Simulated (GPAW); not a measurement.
# GaAs: what the settings do to the optical spectrum

Settings are changed, step by step, from a base run on GaAs.

Method: DFT, PBE, plane-wave PAW (GPAW data sets), scalar-relativistic, RPA, optical limit, in GPAW 26.7.0.

### 1. Set-up

Symmetry: F-43m, No. 216, cubic system. Conventional cell: a = 5.654 Å, b = 5.654 Å, c = 5.654 Å, α = 90.00°, β = 90.00°, γ = 90.00°. Nearest to As lie 4 Ga at 2.45 Å. Ga has 4 As at 2.45 Å nearest. Farther neighbours are not listed.

Coordinates:

```cif
data_structure
_symmetry_space_group_name_H-M 'P 1'
_symmetry_Int_Tables_number 1
_cell_length_a 3.9978
_cell_length_b 3.9978
_cell_length_c 3.9978
_cell_angle_alpha 60.000
_cell_angle_beta 60.000
_cell_angle_gamma 60.000
_cell_volume 45.18
loop_
_atom_site_label
_atom_site_type_symbol
_atom_site_fract_x
_atom_site_fract_y
_atom_site_fract_z
_atom_site_occupancy
As1 As 0.75000 0.75000 0.75000 1
Ga2 Ga 0.00000 0.00000 0.00000 1
```

### 2. Ground state

First the ground state: is it a metal or has it a gap?

This step: DFT, PBE, plane-wave PAW (GPAW data sets), scalar-relativistic, ground state (GPAW 26.7.0).

File gs.py:

```python
from ase import Atoms
from ase.dft.bandgap import bandgap
from gpaw import GPAW, PW, FermiDirac

atoms = Atoms(['As', 'Ga'],
              cell=[[0.000000000000, 2.826850000000, 2.826850000000],
                    [2.826850000000, 0.000000000000, 2.826850000000],
                    [2.826850000000, 2.826850000000, 0.000000000000]],
              scaled_positions=[[0.750000000000, 0.750000000000, 0.750000000000],
                                [0.000000000000, 0.000000000000, 0.000000000000]],
              pbc=[True, True, True])
atoms.calc = GPAW(mode=PW(500), xc='PBE', kpts={'size': (7, 7, 7), 'gamma': True},
                  occupations=FermiDirac(0.05), maxiter=150, txt='gs.txt')
print('energy (eV)', atoms.get_potential_energy())
print('Fermi level (eV)', atoms.calc.get_fermi_level())
print('valence electrons', atoms.calc.get_number_of_electrons())
print('gap (eV)', bandgap(atoms.calc, output=None)[0])
print('direct gap (eV)', bandgap(atoms.calc, direct=True, output=None)[0])
atoms.calc.write('gs.gpw')
```

The run is started by

```bash
> OMP_NUM_THREADS=1 python gs.py
```

Numbers of over 12 decimals in the logs are rounded to 6 here.

Output:

```text
__  _  _
 | _ |_)|_||  |
 |__||  | ||/\| - 26.7.0

Versions:
  Python: 3.12.14
  ASE:    3.29.0
  Numpy:  2.5.5
  Scipy:  1.18.1
  Libxc:  7.0.0

Input parameters:
  mode=PW(ecut=500.0),
  kpts=MonkhorstPack(size=(7, 7, 7), gamma=True),
  maxiter=150,
  occupations=Occupations(name='fermi-dirac', width=0.05, fixmagmom=False),
  xc=XC(name='PBE')

Diagonalizing LCAO Hamiltonian
Converting LCAO to pw mode

[...]
|          1 |         4.924 |     1.997 |
|          2 |         4.924 |     1.997 |
[...]
|          6 |         8.695 |     0.000 |
|          7 |         8.695 |     0.000 |

Gap: 0.586 eV
Transition (v -> c):
  (s=0, k=0, n=3, [0.00, 0.00, 0.00]) -> (s=0, k=0, n=4, [0.00, 0.00, 0.00])
No difference between direct/indirect transitions

--- standard output ---
energy (eV) -8.223014
Fermi level (eV) 5.244616
valence electrons 8.0
gap (eV) 0.585943
direct gap (eV) 0.585943
[key lines of the parts left out:]
Converged in 8 steps
Free energy:      -8.223024
dipole moment: (-10.954578, -10.954578, -10.954578)  # |e|*Ang
```

Wall time 4.1 s (1 thread of Intel Xeon Platinum 8488C (Sapphire Rapids), shared host); peak memory 0.14 GiB.

Numbers from this step:

| Quantity | Value |
| --- | --- |
| energy | -8.223 eV |
| Fermi energy | 5.245 eV |
| gap on the k-mesh | 0.5859 eV |
| direct gap on the mesh | 0.5859 eV |
| electrons | 8 |

There is a gap, 0.59 eV on this mesh (points off the mesh can give less), so no carriers' term is needed.

### 3. Bands for the response

At the fixed density, many empty bands are solved on the mesh of the response, since the spectrum sums over them.

This step: DFT, PBE, plane-wave PAW (GPAW data sets), scalar-relativistic, bands at fixed density (GPAW 26.7.0).

File nscf.py:

```python
from ase.dft.bandgap import bandgap
from gpaw import GPAW, FermiDirac

calc = GPAW('gs.gpw').fixed_density(kpts={'size': (11, 11, 11), 'gamma': True}, nbands=33, convergence={'bands': 27},
                                    occupations=FermiDirac(0.001), txt='nscf.txt')
print('gap (eV)', bandgap(calc, output=None)[0])
print('direct gap (eV)', bandgap(calc, direct=True, output=None)[0])
print('top band over the Fermi level (eV)', min(calc.get_eigenvalues(kpt=k)[26] for k in range(len(calc.get_ibz_k_points()))) - calc.get_fermi_level())
calc.write('full.gpw', mode='all')
```

The run is started by

```bash
> OMP_NUM_THREADS=1 python nscf.py
```

Output:

```text
Diagonalizing LCAO Hamiltonian
Converting LCAO to pw mode
convergence criteria:
- Maximum integral of absolute [eigenst]ate change: 4e-08 eV^2 / valence electron
maximum number of iterations: 150

SCF iterations
|iter     |      energy | eigst |  dens |
|iter:   1||             | +3.50 |       |
|iter:   2||             | +1.74 |       |
|iter:   3||             | -0.46 |       |
[...]
|iter:   7||             | -6.54 |       |
|iter:   8||             | -7.35 |       |
|iter:   9||             | -8.04c|       |
SCF steps: 9
  __  _  _
 | _ |_)|_||  |
 |__||  | ||/\| - 26.7.0

Versions:
  Python: 3.12.14
  ASE:    3.29.0
  Numpy:  2.5.5
  Scipy:  1.18.1
  Libxc:  7.0.0

Input parameters:
  mode=PW(ecut=500.0),
  convergence={'bands': 27},
  gpts=array([21, 21, 21]),
  kpts=MonkhorstPack(size=(11, 11, 11), gamma=True),
  maxiter=150,
  nbands=33,
  occupations=Occupations(name='fermi-dirac', width=0.001, fixmagmom=False),
  parallel={},
  xc=XC(name='PBE')

--- standard output ---
gap (eV) 0.585943
direct gap (eV) 0.585943
top band over the Fermi level (eV) 27.531443
```

It took 27 s on 1 thread; peak memory 0.19 GiB.

### 4. Dielectric function, RPA

Local fields let the induced charge screen the field inside the cell, which as a rule lowers ε, most along directions where the density is uneven.

This step: DFT, PBE, plane-wave PAW (GPAW data sets), scalar-relativistic, RPA, optical limit (GPAW 26.7.0).

File df.py:

```python
from gpaw.response.df import DielectricFunction

df = DielectricFunction('full.gpw', frequencies={'type': 'nonlinear', 'domega0': 0.03, 'omega2': 8},
                        ecut=50,
                        eta=0.15,
                        nbands=27,
                        txt='df.txt')
for direction in ['x']:
    df.get_dielectric_function(xc='RPA', direction=direction, filename=f'df_{direction}.csv')
```

The run is started by

```bash
> OMP_NUM_THREADS=1 python df.py
```

Output:

```text
Using integrator: PointIntegrator
NonLinearFrequencyDescriptor(from 0.000 to 46.201 eV, 455 points)
Nonperiodic BCs:  [False False False]
Using integrator: PointIntegrator
NonLinearFrequencyDescriptor(from 0.000 to 46.201 eV, 455 points)
Nonperiodic BCs:  [False False False]

Calculating chi0 body with:
    Ground state adapter containing:
    Number of spins: 1
    Number of kpoints: 1331
    Number of irreducible kpoints: 56
    Number of completely occupied states: 4
    Number of partially occupied states: 4

    Linear response parametrization:
    q_c: [0.0, 0.0, 0.0]
[...]
Calculating chi0 optical extensions with:
    Ground state adapter containing:
    Number of spins: 1
    Number of kpoints: 1331
    Number of irreducible kpoints: 56
    Number of completely occupied states: 4
    Number of partially occupied states: 4

    Linear response parametrization:
    Number of frequency points: 455
    Planewave cutoff: 50.0
    Number of bands: 27
    Number of planewaves: 27
    Broadening (eta): 0.15
Integrating chi0 head and wings.

Symmetries of q_c:
    Direct symmetries (Uq -> q): 24
    Indirect symmetries (TUq -> q): 24
In total 48 allowed symmetries.

56 groups of equivalent kpoints. 95.792637% reduction.

Integral kind: spectral function wings
```

Run time: 4.1 s. Hardware: 1 thread; peak memory 0.22 GiB.

Read-outs, printed or worked out from the files:

* electronic dielectric constant ε∞, mean over x, y and z (by symmetry where fewer were run): 16.19

The Im ε, E ∥ x has structure finer than the step of the table below, so its rows give means over 0.25 eV, whole bins alone (the curve runs from 0 to 14.0 eV). Peaks (eV: height): 0.587: 7.84, 2.169: 16.3, 4.156: 24.3, 5.029: 16.9.

Sum at mesh points, not converged in k; values under the direct gap are tails of Lorentzian lines. Table of Im ε, E ∥ x by photon energy; means over each step:

```csv
photon energy (eV),"Im ε, E ∥ x"
0.25,1.28
0.50,5.64
0.75,4.22
1.00,1.58
1.25,1.75
1.50,4.31
1.75,5.07
2.00,9.24
2.25,13.5
2.50,8.86
2.75,10.1
3.00,10.9
3.25,10.9
3.50,9.79
3.75,13.3
4.00,20.0
4.25,21.2
4.50,11.1
4.75,11.9
5.00,16.2
5.25,11.4
5.50,7.95
5.75,8.12
6.00,5.86
6.25,5.05
6.50,5.07
6.75,4.99
7.00,5.02
7.25,3.61
7.50,2.91
7.75,2.43
8.00,2.51
8.25,2.25
8.50,1.86
8.75,2.06
9.00,1.89
9.25,1.89
9.50,1.94
9.75,1.56
10.00,1.30
10.25,1.22
10.50,1.13
10.75,1.25
11.00,1.10
11.25,0.916
11.50,0.861
11.75,0.811
12.00,0.698
12.25,0.650
12.50,0.620
12.75,0.521
13.00,0.513
13.25,0.503
13.50,0.446
13.75,0.446
```

### 5. Scissors of 0.4 eV

A scissors shift moves all empty bands up rigidly, as a cheap stand-in for the quasiparticle correction.

Edit df.py of step 4 so:

```diff
@@ -6,2 +6,3 @@
                         nbands=27,
+                        eshift=0.4,
                         txt='df.txt')
```

The run is started by

```bash
> OMP_NUM_THREADS=1 python df.py
```

Output:

```text
Using integrator: PointIntegrator
NonLinearFrequencyDescriptor(from 0.000 to 46.201 eV, 455 points)
Nonperiodic BCs:  [False False False]
Using integrator: PointIntegrator
NonLinearFrequencyDescriptor(from 0.000 to 46.201 eV, 455 points)
Nonperiodic BCs:  [False False False]

Calculating chi0 body with:
    Ground state adapter containing:
    Number of spins: 1
    Number of kpoints: 1331
    Number of irreducible kpoints: 56
    Number of completely occupied states: 4
    Number of partially occupied states: 4

    Linear response parametrization:
    q_c: [0.0, 0.0, 0.0]
[...]
Calculating chi0 optical extensions with:
    Ground state adapter containing:
    Number of spins: 1
    Number of kpoints: 1331
    Number of irreducible kpoints: 56
    Number of completely occupied states: 4
    Number of partially occupied states: 4

    Linear response parametrization:
    Number of frequency points: 455
    Planewave cutoff: 50.0
    Number of bands: 27
    Number of planewaves: 27
    Broadening (eta): 0.15
Integrating chi0 head and wings.

Symmetries of q_c:
    Direct symmetries (Uq -> q): 24
    Indirect symmetries (TUq -> q): 24
In total 48 allowed symmetries.

56 groups of equivalent kpoints. 95.792637% reduction.

Integral kind: spectral function wings
```

Run time: 4.1 s. Hardware: 1 thread; peak memory 0.22 GiB.

Read-outs, printed or worked out from the files:

```
electronic dielectric constant ε∞, mean over x, y and z (by symmetry where fewer were run) : 13.55
```

The Im ε has structure finer than the step of the table below, so its rows give means over 0.25 eV, whole bins alone (the curve runs from 0 to 14.0 eV). Peaks (eV: height): base run 0.587: 7.84, 2.169: 16.3, 4.156: 24.3, 5.029: 16.9; scissors of 0.4 eV 0.977: 7.87, 2.585: 16.4, 4.561: 24.3, 5.416: 17.0.

The runs together. Table of Im ε by photon energy; means over each step:

```csv
photon energy (eV),base run,scissors of 0.4 eV
0.25,1.28,0.269
0.50,5.64,0.773
0.75,4.22,2.70
1.00,1.58,6.65
1.25,1.75,2.66
1.50,4.31,1.54
1.75,5.07,2.43
2.00,9.24,5.35
2.25,13.5,5.42
2.50,8.86,13.1
2.75,10.1,10.6
3.00,10.9,9.40
3.25,10.9,10.4
3.50,9.79,11.2
3.75,13.3,10.2
4.00,20.0,10.8
4.25,21.2,15.6
4.50,11.1,22.6
4.75,11.9,16.7
5.00,16.2,10.2
5.25,11.4,14.2
5.50,7.95,15.2
5.75,8.12,9.31
6.00,5.86,8.03
6.25,5.05,7.42
6.50,5.07,5.29
6.75,4.99,5.15
7.00,5.02,4.98
7.25,3.61,5.14
7.50,2.91,4.60
7.75,2.43,3.21
8.00,2.51,2.71
8.25,2.25,2.45
8.50,1.86,2.48
8.75,2.06,2.06
9.00,1.89,1.91
9.25,1.89,2.07
9.50,1.94,1.84
9.75,1.56,1.98
10.00,1.30,1.85
10.25,1.22,1.41
10.50,1.13,1.29
10.75,1.25,1.16
11.00,1.10,1.21
11.25,0.916,1.22
11.50,0.861,1.03
11.75,0.811,0.886
12.00,0.698,0.858
12.25,0.650,0.777
12.50,0.620,0.672
12.75,0.521,0.653
13.00,0.513,0.586
13.25,0.503,0.509
13.50,0.446,0.527
13.75,0.446,0.476
```

ε∞ goes from 16.2 to 13.6, at about the same cost with the bands' step included (this step alone took 4.1 s, against 4.1 s).

### 6. Scissors of 0.8 eV

Edit df.py of step 5 so:

```diff
@@ -6,3 +6,3 @@
                         nbands=27,
-                        eshift=0.4,
+                        eshift=0.8,
                         txt='df.txt')
```

The run is started by

```bash
> OMP_NUM_THREADS=1 python df.py
```

Output:

```text
Using integrator: PointIntegrator
NonLinearFrequencyDescriptor(from 0.000 to 46.201 eV, 455 points)
Nonperiodic BCs:  [False False False]
Using integrator: PointIntegrator
NonLinearFrequencyDescriptor(from 0.000 to 46.201 eV, 455 points)
Nonperiodic BCs:  [False False False]

Calculating chi0 body with:
    Ground state adapter containing:
    Number of spins: 1
    Number of kpoints: 1331
    Number of irreducible kpoints: 56
    Number of completely occupied states: 4
    Number of partially occupied states: 4

    Linear response parametrization:
    q_c: [0.0, 0.0, 0.0]
[...]
Calculating chi0 optical extensions with:
    Ground state adapter containing:
    Number of spins: 1
    Number of kpoints: 1331
    Number of irreducible kpoints: 56
    Number of completely occupied states: 4
    Number of partially occupied states: 4

    Linear response parametrization:
    Number of frequency points: 455
    Planewave cutoff: 50.0
    Number of bands: 27
    Number of planewaves: 27
    Broadening (eta): 0.15
Integrating chi0 head and wings.

Symmetries of q_c:
    Direct symmetries (Uq -> q): 24
    Indirect symmetries (TUq -> q): 24
In total 48 allowed symmetries.

56 groups of equivalent kpoints. 95.792637% reduction.

Integral kind: spectral function wings
```

Run time: 4.2 s. Hardware: 1 thread; peak memory 0.22 GiB.

Numbers from this step:

```
electronic dielectric constant ε∞, mean over x, y and z (by symmetry where fewer were run) : 11.95
main peak of Im epsilon, first axis                                                        : 4.968 eV
```

The Im ε has structure finer than the step of the table below, so its rows give means over 0.5 eV, whole bins alone (the curve runs from 0 to 14.0 eV). Peaks (eV: height): base run 0.59: 7.84, 2.17: 16.3, 4.16: 24.3, 5.03: 16.9; scissors of 0.8 eV 1.38: 7.98, 2.98: 16.4, 4.98: 24.4, 5.82: 17.0.

The runs together. The Im ε by photon energy; means over each step:

```csv
photon energy (eV),base run,scissors of 0.8 eV
0.5,4.67,0.275
1.0,1.87,1.60
1.5,4.00,4.86
2.0,9.69,1.92
2.5,9.75,5.23
3.0,10.8,11.8
3.5,10.5,9.80
4.0,19.5,10.8
4.5,12.8,12.7
5.0,14.6,20.0
5.5,8.49,12.0
6.0,6.15,12.7
6.5,5.04,7.85
7.0,4.77,5.29
7.5,2.88,5.08
8.0,2.45,4.04
8.5,1.96,2.62
9.0,1.93,2.32
9.5,1.88,2.00
10.0,1.32,1.92
10.5,1.17,1.68
11.0,1.10,1.24
11.5,0.858,1.22
12.0,0.709,0.981
12.5,0.608,0.833
13.0,0.513,0.672
13.5,0.456,0.559
```

ε∞ goes from 16.2 to 11.9, at about the same cost with the bands' step included (this step alone took 4.2 s, against 4.1 s).

### 7. Scissors of 1.2 eV

Edit df.py of step 6 so:

```diff
@@ -6,3 +6,3 @@
                         nbands=27,
-                        eshift=0.8,
+                        eshift=1.2,
                         txt='df.txt')
```

The run is started by

```bash
> OMP_NUM_THREADS=1 python df.py
```

Output:

```text
Using integrator: PointIntegrator
NonLinearFrequencyDescriptor(from 0.000 to 46.201 eV, 455 points)
Nonperiodic BCs:  [False False False]
Using integrator: PointIntegrator
NonLinearFrequencyDescriptor(from 0.000 to 46.201 eV, 455 points)
Nonperiodic BCs:  [False False False]

Calculating chi0 body with:
    Ground state adapter containing:
    Number of spins: 1
    Number of kpoints: 1331
    Number of irreducible kpoints: 56
    Number of completely occupied states: 4
    Number of partially occupied states: 4

    Linear response parametrization:
    q_c: [0.0, 0.0, 0.0]
[...]
Calculating chi0 optical extensions with:
    Ground state adapter containing:
    Number of spins: 1
    Number of kpoints: 1331
    Number of irreducible kpoints: 56
    Number of completely occupied states: 4
    Number of partially occupied states: 4

    Linear response parametrization:
    Number of frequency points: 455
    Planewave cutoff: 50.0
    Number of bands: 27
    Number of planewaves: 27
    Broadening (eta): 0.15
Integrating chi0 head and wings.

Symmetries of q_c:
    Direct symmetries (Uq -> q): 24
    Indirect symmetries (TUq -> q): 24
In total 48 allowed symmetries.

56 groups of equivalent kpoints. 95.792637% reduction.

Integral kind: spectral function wings
```

Run time: 4.5 s. Hardware: 1 thread; peak memory 0.22 GiB.

This step gave:

* electronic dielectric constant ε∞, mean over x, y and z (by symmetry where fewer were run): 10.82
* main peak of Im epsilon, first axis: 5.367 eV

The Im ε has structure finer than the step of the table below, so its rows give means over 0.5 eV, whole bins alone (the curve runs from 0 to 14.0 eV). Peaks (eV: height): base run 0.59: 7.84, 2.17: 16.3, 4.16: 24.3, 5.03: 16.9; scissors of 1.2 eV 1.80: 7.87, 3.38: 16.4, 5.37: 24.4, 6.23: 17.0.

The runs together. Im ε against photon energy; means over each step:

```csv
photon energy (eV),base run,scissors of 1.2 eV
0.5,4.67,0.140
1.0,1.87,0.425
1.5,4.00,2.74
2.0,9.69,4.00
2.5,9.75,2.50
3.0,10.8,6.14
3.5,10.5,11.8
4.0,19.5,10.3
4.5,12.8,10.5
5.0,14.6,14.9
5.5,8.49,18.2
6.0,6.15,13.2
6.5,5.04,11.0
7.0,4.77,7.47
7.5,2.88,5.17
8.0,2.45,5.11
8.5,1.96,3.62
9.0,1.93,2.55
9.5,1.88,2.19
10.0,1.32,2.02
10.5,1.17,1.95
11.0,1.10,1.55
11.5,0.858,1.22
12.0,0.709,1.22
12.5,0.608,0.940
13.0,0.513,0.805
13.5,0.456,0.663
```

ε∞ goes from 16.2 to 10.8, at about the same cost with the bands' step included (this step alone took 4.5 s, against 4.1 s).

(Part 1 of 2 ends here.)

[Machine, clock and banner lines and Python warnings are left out of the logs.]

[Logs are printed without paths, hosts, clocks, repeated set-up lines and the standing remarks that a program may print on its own settings, such as how far it seeks lower states.]

[Hosts, paths, dates, database ids (printed as entryN), source tags and the programs' standing remarks are cut or masked in the printed files.]
